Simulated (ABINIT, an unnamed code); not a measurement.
# A GW run on KH2N (P2_1/m) in ABINIT, with inputs changed

A base run on KH2N (P2_1/m), then changed inputs.

Program: ABINIT 10.8.3. Level of theory: LDA and many-body steps on it, plane waves. Results are calculated unless marked as measured.

## 1. Set-up

Symmetry: P2_1/m, No. 11, monoclinic system. Conventional cell: a = 4.586 Å, b = 3.904 Å, c = 6.223 Å, α = 90.00°, β = 95.80°, γ = 90.00°. K has 6 H at 2.75 to 2.80 Å and 6 N at 2.99 to 3.26 Å nearest. H has 1 N at 1.04 Å and 3 H at 1.64 to 2.34 Å and 3 K at 2.75 to 2.80 Å nearest. N has 6 H at 1.04 to 3.15 Å and 6 K at 2.99 to 3.26 Å nearest. Farther neighbours and most contacts between anions are not listed.

Coordinates:

```cif
data_structure
_symmetry_space_group_name_H-M 'P 1'
_symmetry_Int_Tables_number 1
_cell_length_a 4.5860
_cell_length_b 3.9040
_cell_length_c 6.2230
_cell_angle_alpha 90.000
_cell_angle_beta 95.800
_cell_angle_gamma 90.000
_cell_volume 110.84
loop_
_atom_site_label
_atom_site_type_symbol
_atom_site_fract_x
_atom_site_fract_y
_atom_site_fract_z
_atom_site_occupancy
K1 K 0.22800 0.25000 0.29500 1
K2 K 0.77200 0.75000 0.70500 1
H3 H 0.29000 0.04000 0.88000 1
H4 H 0.71000 0.54000 0.12000 1
H5 H 0.71000 0.96000 0.12000 1
H6 H 0.29000 0.46000 0.88000 1
N7 N 0.28900 0.25000 0.77800 1
N8 N 0.71100 0.75000 0.22200 1
```

The cell and positions come from the Crystallography Open Database and are kept as given unless a step says otherwise.

## 2. Screening, 4×4×2 mesh, 118 bands, screening to 141.5 eV

This step: ABINIT 10.8.3; RPA screening on LDA, plane waves, norm-conserving pseudopotentials.

The RPA dielectric matrix is built and inverted for each q.

run.abi reads:

```
acell 3*1.0 Angstrom
rprim 
  4.586000000000 -0.000000000000 -0.000000000000
  -0.000000000000 3.904000000000 0.000000000000
  -0.628873337400 0.000000000000 6.191142651000
ntypat 3
znucl 19 1 7
natom 8
typat 1 1 2 2 2 2 3 3
xred 
  0.228000000000 0.250000000000 0.295000000000
  0.772000000000 0.750000000000 0.705000000000
  0.290000000000 0.040000000000 0.880000000000
  0.710000000000 0.540000000000 0.120000000000
  0.710000000000 0.960000000000 0.120000000000
  0.290000000000 0.460000000000 0.880000000000
  0.289000000000 0.250000000000 0.778000000000
  0.711000000000 0.750000000000 0.222000000000
pp_dirpath "pseudos"
pseudos "K.upf, H.upf, N.upf"
ecut 36
ngkpt 4 4 2
nshiftk 1
shiftk 0 0 0
kptopt 1
chksymbreak 0
istwfk *1
occopt 1
irdwfk 1
optdriver 3
nband 118
ecuteps 5.2
inclvkb 2
awtr 1
symchi 1
indata_prefix "in"
outdata_prefix "out"
tmpdata_prefix "tmp"
```

Run with:

```
OMP_NUM_THREADS=1 mpirun -n 4 abinit run.abi > log
```

Output:

```text
.Version 10.8.3 of ABINIT. v10.8.2 released Aug 2026.

 Symmetries : space group P2_1/m (# 11); Bravais mP (primitive monocl.)
[... echo of the input left out ...]
== DATASET  1 ==================================================================
-   mpi_nproc: 4, omp_nthreads: 1 (-1 if OMP is not activated)

--- !DatasetInfo
iteration_state: {dtset: 1, }
dimensions: {natom: 8, nkpt: 18, mband: 118, nsppol: 1, nspinor: 1, nspden: 1, mpw: 7764, }
cutoff_energies: {ecut:  36.0, pawecutdg:  -1.0, }
electrons: {nelect:   3.20000000E+01, charge:   0.00000000E+00, occopt:   1.00000000E+00, tsmear:   1.00000000E-02, }

 SCREENING: Calculation of the susceptibility and dielectric matrices

 Based on a program developped by R.W. Godby, V. Olevano, G. Onida, and L. Reining.
 Incorporated in ABINIT by V. Olevano, G.-M. Rignanese, and M. Torrent.
.Using double precision arithmetic ; gwpc =  8

[... cell and pseudopotentials left out ...]
--------------------------------------------------------------------------------

 ==== K-mesh for the wavefunctions ====
 Number of points in the irreducible wedge :    18
[... list of points left out ...]
 Together with  4 symmetry operations and time-reversal symmetry
 yields    32 points in the full Brillouin Zone.

 ==== Q-mesh for the screening function ====
 Number of points in the irreducible wedge :    18
[... list of points left out ...]
 Together with  4 symmetry operations and time-reversal symmetry
 yields    32 points in the full Brillouin Zone.

 setmesh: FFT mesh size selected  =    36x   30x   45
          total number of points  =        48600

 vcoul_init : cutoff-mode = AUXILIARY_FUNCTION
 q-points for optical limit:   1
     1)      0.000010    0.000020    0.000030

- screening: taking advantage of time-reversal symmetry
- Maximum band index for partially occupied states nbvw = 16
- Remaining bands to be divided among processors   nbcw = 102
- Number of bands treated by each node ~25

 Number of electrons calculated from density =   32.0000; Expected =   32.0000
 average of density, n =  0.042780
 r_s =    1.7737
 omega_plasma =   19.9515 [eV]

 calculating chi0 at frequencies [eV] :
  1    0.000000E+00    0.000000E+00
  2    0.000000E+00    1.995147E+01

--------------------------------------------------------------------------------
  q-point number  1        q = ( 0.000000, 0.000000, 0.000000) [r.l.u.]
--------------------------------------------------------------------------------
[... chi0 elements left out ...]
 For q-point:  0.000010 0.000020 0.000030
  dielectric constant =   2.6101
  dielectric constant without local fields =   3.0019

  Average fulfillment of the sum rule on Im[epsilon] for q-point    1 :     62.11  [%]
[... wings left out ...]
  q-point number  2        q = ( 0.250000, 0.000000, 0.000000) [r.l.u.]
--------------------------------------------------------------------------------
[... chi0 elements left out ...]
  Average fulfillment of the sum rule on Im[epsilon] for q-point    2 :     72.00  [%]

 [... 16 further q-points ...]
```

The job ended after 3.8 min (4 MPI ranks of Arm Neoverse V2, shared host; peak memory 3 GiB; 15 min of CPU time).

Numbers from this step:

```
ε∞ with local fields, on this mesh, along the program's q direction : 2.610
the same without local fields                                       : 3.002
plasma frequency                                                    : 19.95 eV
plane waves in the screening matrix                                 : 425
```

Local fields lower ε∞ by 13 %. On a Γ-centred mesh this coarse the value itself is usually too large, while a short band sum pulls it down.

## 3. Base

The self-energy is evaluated for the states that the input lists, and the levels follow from it, in one-shot runs by the linearised quasiparticle equation.

This step: G0W0 on LDA, plane waves, norm-conserving pseudopotentials.

Changes to run.abi since step 2:

```diff
@@ -29,8 +29,15 @@
 irdwfk 1
-optdriver 3
+optdriver 4
 nband 118
+gwcalctyp 0
+ecutsigx 36
+symsigma 1
+nkptgw 1
+kptgw 
+  0.0000000000 0.0000000000 0.0000000000
+bdgw 
+  15 18
 ecuteps 5.2
-inclvkb 2
-awtr 1
-symchi 1
+irdscr 1
+ppmodel 1
 indata_prefix "in"
```

Output:

```text
.Version 10.8.3 of ABINIT. v10.8.2 released Aug 2026.

 Symmetries : space group P2_1/m (# 11); Bravais mP (primitive monocl.)
[... echo of the input left out ...]
== DATASET  1 ==================================================================
-   mpi_nproc: 4, omp_nthreads: 1 (-1 if OMP is not activated)

--- !DatasetInfo
iteration_state: {dtset: 1, }
dimensions: {natom: 8, nkpt: 18, mband: 118, nsppol: 1, nspinor: 1, nspden: 1, mpw: 7764, }
cutoff_energies: {ecut:  36.0, pawecutdg:  -1.0, }
electrons: {nelect:   3.20000000E+01, charge:   0.00000000E+00, occopt:   1.00000000E+00, tsmear:   1.00000000E-02, }

 SIGMA: Calculation of the GW corrections

 Based on a program developped by R.W. Godby, V. Olevano, G. Onida, and L. Reining.
 Incorporated in ABINIT by V. Olevano, G.-M. Rignanese, and M. Torrent.
.Using double precision arithmetic ; gwpc =  8

[... cell and pseudopotentials left out ...]
--------------------------------------------------------------------------------

 ==== K-mesh for the wavefunctions ====
 Number of points in the irreducible wedge :    18
[... list of points left out ...]
 Together with  4 symmetry operations and time-reversal symmetry
 yields    32 points in the full Brillouin Zone.

 ==== Q-mesh for screening function ====
 Number of points in the irreducible wedge :    18
[... list of points left out ...]
 Together with  4 symmetry operations and time-reversal symmetry
 yields    32 points in the full Brillouin Zone.

 vcoul_init : cutoff-mode = AUXILIARY_FUNCTION
 q-points for optical limit:   1
     1)      0.000010    0.000020    0.000030
 setmesh: FFT mesh size selected  =    48x   40x   64
          total number of points  =       122880

 Number of electrons calculated from density =   32.0000; Expected =   32.0000
 average of density, n =  0.042780
 r_s =    1.7737
 omega_plasma =   19.9515 [eV]

 === KS Band Gaps ===
  >>>> For spin  1
   Minimum direct gap =   1.7196 [eV], located at k-point      :   0.0000  0.0000  0.0000
   Fundamental gap    =   1.7196 [eV], Top of valence bands at :   0.0000  0.0000  0.0000
                                       Bottom of conduction at :   0.0000  0.0000  0.0000
 SIGMA fundamental parameters:
 PLASMON POLE MODEL  1
 number of plane-waves for SigmaX                 7699
 number of plane-waves for SigmaC and W            425
 number of plane-waves for wavefunctions          7699
 number of bands                                   118
 number of independent spin polarizations            1
 number of spinorial components                      1
 number of k-points in IBZ                          18
 number of q-points in IBZ                          18
 number of symmetry operations                       4
 number of k-points in BZ                           32
 number of q-points in BZ                           32
 number of frequencies for dSigma/dE                 9
 frequency step for dSigma/dE [eV]                0.25
 number of omega for Sigma on real axis              0
 max omega for Sigma on real axis  [eV]           0.00
 zcut for avoiding poles [eV]                     0.10

 EPSILON^-1 parameters (SCR file):
 dimension of the eps^-1 matrix on file            425
 dimension of the eps^-1 matrix used               425
 number of plane-waves for wavefunctions          7699
 number of bands                                   118
 number of q-points in IBZ                          18
 number of frequencies                               2
 number of real frequencies                          1
 number of imag frequencies                          1

 matrix elements of self-energy operator (all in [eV])

 Perturbative Calculation

--- !SelfEnergy_ee
iteration_state: {dtset: 1, }
kpoint     : [   0.000,    0.000,    0.000, ]
spin       : 1
KS_gap     :    1.720
QP_gap     :    3.787
Delta_QP_KS:    2.067
data: !SigmaeeData |
     Band     E0 <VxcDFT>   SigX SigC(E0)      Z dSigC/dE  Sig(E)    E-E0       E
       15   1.014 -14.797 -19.091   3.080   0.771  -0.298 -15.732  -0.935   0.079
       16   1.453 -15.443 -19.524   3.052   0.772  -0.295 -16.237  -0.794   0.659
       17   3.172  -8.924  -4.621  -2.801   0.848  -0.180  -7.651   1.273   4.445
       18   5.166  -8.627  -3.773  -2.983   0.852  -0.174  -7.033   1.594   6.759

== END DATASET(S) ==============================================================
================================================================================

 -outvars: echo values of variables after computation  --------
           etotal      0.0000000000E+00
            nband         118
             nkpt          18
          spgroup          11
 [... the other variables as echoed above ...]

 Calculation completed.
```

Elapsed: 19 s, on 4 MPI ranks; peak memory 2.9 GiB; 76 s of CPU time.

This step gave:

```yaml
g0w0_gap_on_the_points_computed: 3.786 eV
starting_gap_on_the_mesh: 1.719 eV
k_of_the_valence_top: 0, 0, 0
k_of_the_conduction_bottom: 0, 0, 0
z_at_the_valence_top: 0.772
z_at_the_conduction_bottom: 0.848
least_direct_g0w0_gap_on_the_computed_points: 3.786 eV
```

The gap on the mesh goes from 1.72 eV to 3.79 eV, a correction of +2.07 eV.

## 4. Broadening of the poles

Changes to run.abi since step 3:

```diff
@@ -42,2 +42,3 @@
 ppmodel 1
+zcut 1.0 eV
 indata_prefix "in"
```

Output:

```text
.Version 10.8.3 of ABINIT. v10.8.2 released Aug 2026.

 Symmetries : space group P2_1/m (# 11); Bravais mP (primitive monocl.)
[... echo of the input left out ...]
== DATASET  1 ==================================================================
-   mpi_nproc: 4, omp_nthreads: 1 (-1 if OMP is not activated)

--- !DatasetInfo
iteration_state: {dtset: 1, }
dimensions: {natom: 8, nkpt: 18, mband: 118, nsppol: 1, nspinor: 1, nspden: 1, mpw: 7764, }
cutoff_energies: {ecut:  36.0, pawecutdg:  -1.0, }
electrons: {nelect:   3.20000000E+01, charge:   0.00000000E+00, occopt:   1.00000000E+00, tsmear:   1.00000000E-02, }

 SIGMA: Calculation of the GW corrections

 Based on a program developped by R.W. Godby, V. Olevano, G. Onida, and L. Reining.
 Incorporated in ABINIT by V. Olevano, G.-M. Rignanese, and M. Torrent.
.Using double precision arithmetic ; gwpc =  8

[... cell and pseudopotentials left out ...]
--------------------------------------------------------------------------------

 ==== K-mesh for the wavefunctions ====
 Number of points in the irreducible wedge :    18
[... list of points left out ...]
 Together with  4 symmetry operations and time-reversal symmetry
 yields    32 points in the full Brillouin Zone.

 ==== Q-mesh for screening function ====
 Number of points in the irreducible wedge :    18
[... list of points left out ...]
 Together with  4 symmetry operations and time-reversal symmetry
 yields    32 points in the full Brillouin Zone.

 vcoul_init : cutoff-mode = AUXILIARY_FUNCTION
 q-points for optical limit:   1
     1)      0.000010    0.000020    0.000030
 setmesh: FFT mesh size selected  =    48x   40x   64
          total number of points  =       122880

 Number of electrons calculated from density =   32.0000; Expected =   32.0000
[...]
number of k-points in IBZ                          18
 number of q-points in IBZ                          18
 number of symmetry operations                       4
 number of k-points in BZ                           32
 number of q-points in BZ                           32
 number of frequencies for dSigma/dE                 9
 frequency step for dSigma/dE [eV]                0.25
 number of omega for Sigma on real axis              0
 max omega for Sigma on real axis  [eV]           0.00
 zcut for avoiding poles [eV]                     1.00

 EPSILON^-1 parameters (SCR file):
 dimension of the eps^-1 matrix on file            425
 dimension of the eps^-1 matrix used               425
 number of plane-waves for wavefunctions          7699
 number of bands                                   118
 number of q-points in IBZ                          18
 number of frequencies                               2
 number of real frequencies                          1
 number of imag frequencies                          1

 matrix elements of self-energy operator (all in [eV])

 Perturbative Calculation

--- !SelfEnergy_ee
iteration_state: {dtset: 1, }
kpoint     : [   0.000,    0.000,    0.000, ]
spin       : 1
KS_gap     :    1.720
QP_gap     :    3.787
Delta_QP_KS:    2.068
data: !SigmaeeData |
     Band     E0 <VxcDFT>   SigX SigC(E0)      Z dSigC/dE  Sig(E)    E-E0       E
       15   1.014 -14.797 -19.091   3.080   0.772  -0.296 -15.734  -0.937   0.077
       16   1.453 -15.443 -19.524   3.052   0.773  -0.294 -16.237  -0.795   0.658
       17   3.172  -8.924  -4.621  -2.801   0.848  -0.180  -7.651   1.273   4.445
       18   5.166  -8.627  -3.773  -2.983   0.852  -0.174  -7.033   1.594   6.760

== END DATASET(S) ==============================================================
================================================================================

 -outvars: echo values of variables after computation  --------
           etotal      0.0000000000E+00
            nband         118
             nkpt          18
          spgroup          11
 [... the other variables as echoed above ...]

 Calculation completed.
```

It took 19 s on 4 MPI ranks; peak memory 2.9 GiB; 76 s of CPU time.

This step gave:

| Item | Value |
| --- | --- |
| G0W0 gap on the points computed | 3.787 eV |
| starting gap on the mesh | 1.719 eV |
| k of the valence top | 0, 0, 0 |
| k of the conduction bottom | 0, 0, 0 |
| Z at the valence top | 0.773 |
| Z at the conduction bottom | 0.848 |
| least direct G0W0 gap on the computed points | 3.787 eV |

Against G0W0 in ABINIT (4×4×2 mesh, 118 bands, screening to 141.5 eV, Godby-Needs plasmon pole), the gap moves by +0.001 eV.

## 5. More bands than the file holds

Changes to run.abi since step 4:

```diff
@@ -30,3 +30,3 @@
 optdriver 4
-nband 118
+nband 801
 gwcalctyp 0
@@ -42,3 +42,2 @@
 ppmodel 1
-zcut 1.0 eV
 indata_prefix "in"
```

Output:

```text
.Version 10.8.3 of ABINIT. v10.8.2 released Aug 2026.

 Symmetries : space group P2_1/m (# 11); Bravais mP (primitive monocl.)
================================================================================
 Values of the parameters that define the memory need of the present run
     intxc =       0    ionmov =       0      iscf =       7    lmnmax =       6
     lnmax =       6     mgfft =      64  mpssoang =       3    mqgrid =    3160
     natom =       8  nloc_mem =       1    nspden =       1   nspinor =       1
    nsppol =       1      nsym =       4    n1xccc =    2501    ntypat =       3
    occopt =       1   xclevel =       1
-    mband =         801        mffmem =           1         mkmem =           5
       mpw =        7764          nfft =      122880          nkpt =          18
================================================================================
  Rough estimation (10% accuracy) of disk space for files :
================================================================================

--------------------------------------------------------------------------------
------------- Echo of variables that govern the present computation ------------
--------------------------------------------------------------------------------
 -outvars: echo values of preprocessed input variables --------
            acell      1.8897261259E+00  1.8897261259E+00  1.8897261259E+00 Bohr

             bdgw          15      18
      chksymbreak           0
             ecut      3.60000000E+01 Hartree
          ecuteps      5.20000000E+00 Hartree
         ecutsigx      3.60000000E+01 Hartree
          ecutwfn      3.60000000E+01 Hartree
-          fftalg         312
           irdscr           1
           irdwfk           1

              ixc       -1012
[...]
R(1)=  8.6662840  0.0000000  0.0000000  G(1)=  0.1153897  0.0000000  0.0117209
 R(2)=  0.0000000  7.3774908  0.0000000  G(2)=  0.0000000  0.1355474  0.0000000
 R(3)= -1.1883984  0.0000000 11.6995640  G(3)=  0.0000000  0.0000000  0.0854733
 Unit cell volume ucvol=  7.4801666E+02 bohr^3
 Angles (23,13,12)=  9.00000000E+01  9.58000000E+01  9.00000000E+01 degrees

--- Pseudopotential description ------------------------------------------------
- K Generated using ONCVPSP code by D. R. Hamann
- 19.00000   9.00000  180309                  znucl, zion, pspdat
12 -1012 2 -1 2170                            pspcod,pspxc,lmax,lloc,mmax
     nproj     2     2     2
  pspatm : epsatm=    8.21740868
         --- l  ekb(1:nproj) -->
[...]
pspatm: atomic psp has been read  and splines computed

- H Generated using ONCVPSP code by D. R. Hamann
-  1.00000   1.00000  180309                  znucl, zion, pspdat
12 -1012 1 -1 1180                            pspcod,pspxc,lmax,lloc,mmax
     nproj     2     1     0
  pspatm : epsatm=    0.35439867
         --- l  ekb(1:nproj) -->
[...]
1   -0.275071
 pspatm: atomic psp has been read  and splines computed

- N Generated using ONCVPSP code by D. R. Hamann
-  7.00000   5.00000  180309                  znucl, zion, pspdat
12 -1012 1 -1 1058                            pspcod,pspxc,lmax,lloc,mmax
     nproj     2     2     0
  pspatm : epsatm=    5.30777321
         --- l  ekb(1:nproj) -->
             0    7.408032    0.617798
             1   -4.361519   -1.032581
 pspatm: atomic psp has been read  and splines computed

   9.10974670E+02                                ecore*ucvol(ha*bohr**3)
--------------------------------------------------------------------------------

--- !ERROR
message: |
    Number of bands stored WFK file is less than required.
    WFK mband: 293, self-energy nband: 801

--- !ERROR
message: |
    Number of bands stored WFK file is less than required.
    WFK mband: 293, self-energy nband: 801

--- from the log ---
Number of bands stored WFK file is less than required.
    WFK mband: 293, self-energy nband: 801
```

Wall time 2 s (4 MPI ranks); peak memory 0.06 GiB.

The run stopped with an error after 2 s.

The program's words: Number of bands stored WFK file is less than required. WFK mband: 293, self-energy nband: 801

The fault put into this input: more bands than the file holds.

## 6. The runs together

Times are wall times on 4 MPI ranks of Arm Neoverse V2, shared host, good to a factor of about two. A run's time includes the screening step that it read.

| run | mesh | bands | screening cutoff (eV) | DFT gap (eV) | gap on the mesh (eV) | direct (eV) | ε∞ used | time |
| --- | --- | --- | --- | --- | --- | --- | --- | --- |
| base | 4×4×2 | 118 | 141.5 | 1.719 | 3.786 | 3.786 | 2.61 | 4.2 min |
| broadening of the poles | 4×4×2 | 118 | 141.5 | 1.719 | 3.787 | 3.787 | 2.61 | 4.2 min |

## 7. What came out

```yaml
base: 3.786 eV
broadening_of_the_poles: 3.787 eV
known_limits: not at the basis limit; coarse k mesh
```

Broadening of the poles: no change against base (keys changed: zcut). Bands and cutoff are finite, so the gap is not at the basis limit. The miss can reach some tenths of an eV and take either sign; the mesh is an error of its own. In the G0W0 runs levels were corrected at 1 k point alone, so a gap called «on the mesh» is the least over those, and an edge elsewhere would be missed. The 4×4×2 mesh is coarse for this cell, which bears on the long-range parts of exchange and screening.

[Paths, hosts, dates, memory and timing lines, banners, echoed tables and standing remarks are left out of the program output.]

[Logs are printed without paths, hosts, clocks, repeated set-up lines and the standing remarks that a program may print on its own settings, such as how far it seeks lower states.]

[Runs of the session that timed out or met a known fault of the program may be left out.]

[Hosts, paths, dates, database ids (printed as entryN), source tags and the programs' standing remarks are cut or masked in the printed files.]

[G0W0 gaps are taken among the corrected bands and points alone; a level outside them can change the order at an edge.]

[Where the unnamed code stands beside ABINIT at settings called matched, ABINIT's density can come from a denser mesh and the files from another edition; pairs whose starting gaps differed by over 0.03 eV were left out, so agreement reads better than it is.]
